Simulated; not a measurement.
# Screening in GeSe (Pnma), part 2 of 2

Wanted: ε∞ of GeSe (Pnma) from perturbation theory, a sum over states and the RPA step of G0W0, with cost.

Linear response on PBE, plane waves, PAW. Known limits of the many-body steps: not at the basis limit; no spin-orbit coupling; coarse k mesh.

So far. Step 2 (Response to a homogeneous field): One over ε∞ averages 0.06, well under the quarter of exact exchange in PBE0, which by this rule of thumb may open the gap too far. Step 3 (Independent-particle spectrum): The sum gives ε∞ = 17.86, 19.58 and 18.56 without local fields.

The database entry behind the starting cell differs from later determinations by our own check (about 0.3 % short), so it need not match the best structure at ambient conditions.

In doubt: the program warns that the response may not be converged on this k-mesh (step 2), which bears on dielectric and field responses.

**3. Independent-particle spectrum (continued)**

Level of this step: independent-particle optics on PBE, plane waves, PAW.

Independent particles, no local fields, Gaussian width 0.2 eV. ε₁ against photon energy:

| photon energy (eV) | xx | yy | zz |
| --- | --- | --- | --- |
| 0.0 | 17.8 | 19.5 | 18.5 |
| 0.5 | 18.5 | 20.2 | 19.3 |
| 1.0 | 21.6 | 23.0 | 22.6 |
| 1.5 | 28.2 | 31.9 | 26.7 |
| 2.0 | 20.3 | 31.8 | 23.4 |
| 2.5 | 13.0 | 14.8 | 21.8 |
| 3.0 | 12.4 | 4.55 | 10.5 |
| 3.5 | 7.21 | -0.828 | 1.14 |
| 4.0 | -0.752 | -6.41 | -6.62 |
| 4.5 | -3.51 | -6.43 | -8.01 |
| 5.0 | -4.70 | -5.09 | -6.47 |
| 5.5 | -6.02 | -4.89 | -5.52 |
| 6.0 | -6.77 | -6.06 | -4.93 |
| 6.5 | -5.36 | -4.81 | -3.88 |
| 7.0 | -3.44 | -3.70 | -3.41 |
| 7.5 | -2.68 | -2.38 | -2.20 |
| 8.0 | -2.39 | -2.33 | -1.64 |
| 8.5 | -1.93 | -2.08 | -1.19 |
| 9.0 | -1.29 | -2.05 | -1.86 |
| 9.5 | -1.79 | -1.99 | -1.87 |
| 10.0 | -2.29 | -1.90 | -1.49 |
| 10.5 | -2.29 | -1.72 | -1.38 |
| 11.0 | -1.91 | -1.71 | -1.59 |
| 11.5 | -1.67 | -1.51 | -1.66 |
| 12.0 | -1.51 | -1.31 | -1.51 |
| 12.5 | -1.26 | -1.12 | -1.32 |
| 13.0 | -0.978 | -0.986 | -1.06 |
| 13.5 | -0.786 | -0.779 | -0.871 |
| 14.0 | -0.612 | -0.596 | -0.674 |
| 14.5 | -0.501 | -0.476 | -0.534 |
| 15.0 | -0.430 | -0.387 | -0.415 |
| 15.5 | -0.349 | -0.321 | -0.358 |
| 16.0 | -0.259 | -0.251 | -0.276 |
| 16.5 | -0.211 | -0.175 | -0.205 |
| 17.0 | -0.141 | -0.113 | -0.147 |
| 17.5 | -0.0761 | -0.0605 | -0.0988 |
| 18.0 | -0.0244 | -0.0213 | -0.0495 |
| 18.5 | 0.00533 | 0.0259 | 0.00599 |
| 19.0 | 0.0737 | 0.0764 | 0.0658 |
| 19.5 | 0.132 | 0.125 | 0.121 |
| 20.0 | 0.182 | 0.167 | 0.175 |
| 20.5 | 0.237 | 0.220 | 0.225 |
| 21.0 | 0.284 | 0.263 | 0.267 |
| 21.5 | 0.320 | 0.310 | 0.305 |
| 22.0 | 0.356 | 0.355 | 0.344 |
| 22.5 | 0.382 | 0.383 | 0.378 |
| 23.0 | 0.414 | 0.414 | 0.413 |
| 23.5 | 0.445 | 0.449 | 0.445 |
| 24.0 | 0.480 | 0.486 | 0.479 |
| 24.5 | 0.514 | 0.520 | 0.515 |
| 25.0 | 0.553 | 0.561 | 0.554 |

**4. RPA screening from the G0W0 run**

Now the one-shot GW correction: screening in the RPA, then the self-energy of the levels asked for.

This step: G0W0 on PBE, plane waves, PAW.

input.yaml reads:

```yaml
crystal:
  lattice:
    - [10.79, 0.0, 0.0]
    - [0.0, 3.82, 0.0]
    - [0.0, 0.0, 4.38]
  atoms:
    - { symbol: Ge, position: [0.121, 0.75, 0.894] }
    - { symbol: Ge, position: [0.621, 0.75, 0.606] }
    - { symbol: Ge, position: [0.379, 0.25, 0.394] }
    - { symbol: Ge, position: [0.879, 0.25, 0.106] }
    - { symbol: Se, position: [0.852, 0.75, 0.497] }
    - { symbol: Se, position: [0.352, 0.75, 0.003] }
    - { symbol: Se, position: [0.648, 0.25, 0.997] }
    - { symbol: Se, position: [0.148, 0.25, 0.503] }
kpoints:
  mp_grid: { grid: [2, 4, 4] }
hamiltonian:
  xc: pbe
scf:
  occupations: { method: fixed }
gw:
  n_empty_bands: 1159
  ecut_chi: 200.0
  qp_bands: [v2, c2]
  qp_kpoints: band_edges
  screening: { model: contour_deformation }
```

Run with:

```
> dft run input.yaml --threads 3 --pin off --max-ram 64512MiB --backend cuda --events-out ev --progress --plain --runs-dir out --devices 1 --max-vram 24GiB  # rebuilt from the run's record
```

Numbers of over 12 decimals in the logs are rounded to 6 here.

The program printed:

```text
GPUs: using 1 of 1 available (devices: 1).
[...]
GPU FFT provider: cuFFT
GPU libraries: cuBLAS 13.8.1, cuFFT 12.4.0, cuSOLVER 12.3.2
Crystal: 8 atoms, lattice volume = 180.534 Å³
Basis set: ecut = 420 eV, 3547 PW (Γ)
Bands: 72, of which v1, the nominal top of the filled ones, is band 60 counted from 1 (59 counted from 0)
Symmetry: 8 space group operations
[...]
k-points: 18 of 32
[...]
1    62     10.4118    -9.4416    -3.8054   -13.1510  0.7701    10.3159    10.3158  root
[...]
15    59      7.2763   -15.5597     1.2035   -13.7629  0.7418     6.6737     6.6830  root
    15    60      7.2763   -15.5597     1.2035   -13.7629  0.7418     6.6737     6.6830  root
    15    61     10.3731    -9.3487    -3.7696   -12.9991  0.7678    10.2541    10.2538  root
    15    62     10.3731    -9.3487    -3.7696   -12.9991  0.7678    10.2541    10.2538  root
[key lines of the parts left out:]
SCF converged after 6 iterations
Free energy (F): -39057.959961 eV
Fermi energy:    8.793721 eV
```

Run time: 63 s. Hardware: 1 × NVIDIA H100 80GB HBM3 (shared by 3 runs) with 3 threads of AMD EPYC 7R13 (Zen 3), shared host; peak memory 6.5 GiB.

This step gave:

| Item | Value |
| --- | --- |
| bands summed | 1219 |
| RPA ε∞ on this mesh (eigenvalues) | 13.16, 14.09, 21.59 |
| plane waves in the screening matrix | 1167 |
| G0W0 gap on the mesh | 1.172 eV |
| k of the valence top | 0, 0, 0 |
| k of the conduction bottom | 0, 0, 0 |
| starting gap on the mesh | 0.7349 eV |
| least direct G0W0 gap on the computed points | 1.172 eV |

The gap on the mesh goes from 0.73 eV to 1.17 eV, a correction of +0.44 eV. Between the two edge states, bare exchange in place of the xc potential would open the gap by 4.85 eV, and correlation takes back 4.41 eV.

Mean over the mesh in bins of 0.25 1/Å. Table of static inverse dielectric function, diagonal by length of q+G:

```
length of q+G (Å⁻¹)  static inverse dielectric function, diagonal
               0.32                                        0.0999
               0.54                                         0.149
               0.99                                         0.276
               1.24                                         0.359
               1.50                                         0.438
               2.00                                         0.583
               2.25                                         0.643
               2.51                                         0.700
               3.00                                         0.783
               3.26                                         0.817
               3.50                                         0.846
               4.01                                         0.898
               4.25                                         0.917
               4.51                                         0.932
               5.00                                         0.953
               5.25                                         0.961
               5.50                                         0.967
               6.00                                         0.977
               6.25                                         0.981
               6.50                                         0.984
               7.00                                         0.989
               7.18                                         0.991
```

**5. The values together**

Times are wall times on 1 × NVIDIA H100 80GB HBM3 (shared by 3 runs) with 3 threads of AMD EPYC 7R13 (Zen 3), shared host, good to a factor of about two.

```csv
method,mesh,"ε∞, low",middle,high,mean,time
perturbation theory (local fields and xc kernel),2×6×6 (response on 1008 points),16.30,17.08,18.63,17.34,71 s
sum over states (no local fields),2×6×6,17.86,18.56,19.58,18.66,52 s
"RPA with local fields, on the GW mesh",2×4×4,13.16,14.09,21.59,16.28,63 s
```

**6. Results**

| Item | Value |
| --- | --- |
| perturbation theory (local fields and xc kernel) | 16.30, 17.08, 18.63 |
| sum over states (no local fields) | 17.86, 18.56, 19.58 |
| RPA with local fields, on the GW mesh | 13.16, 14.09, 21.59 |

Mean Born effective charge: Ge1 2.99, Se5 -2.99 e. The most distinct maxima of the ε₂ (xx) lie at 2.1 and 3.8 eV, the highest at 3.8 eV. The loss function (xx) has its highest peak at 18.8 eV. The sum without local fields gives 18.66 in the mean against 17.34 by perturbation theory; local fields lower ε∞ and the xc kernel gives part of it back, though the sum also carries the error of its own mesh. The RPA values on the 2×4×4 mesh average 0.94 times those of perturbation theory (means 16.28 and 17.34, which can hide unlike anisotropies). Without the xc kernel RPA should lie a little lower, as the mean does. PBE usually puts the gap too low, which tends to raise ε∞. Ions are clamped, so the lattice part of the static constant is not in these numbers.

[Paths, hosts, dates, memory and timing lines, banners, echoed tables and standing remarks are left out of the program output.]

[Logs are printed without paths, hosts, clocks, repeated set-up lines and the standing remarks that a program may print on its own settings, such as how far it seeks lower states.]

[Runs of the session that timed out or met a known fault of the program may be left out.]

[Cells called generated may have been cut or substituted from an entry of the Crystallography Open Database or the Materials Project.]

[Hosts, paths, dates, database ids (printed as entryN), source tags and the programs' standing remarks are cut or masked in the printed files.]
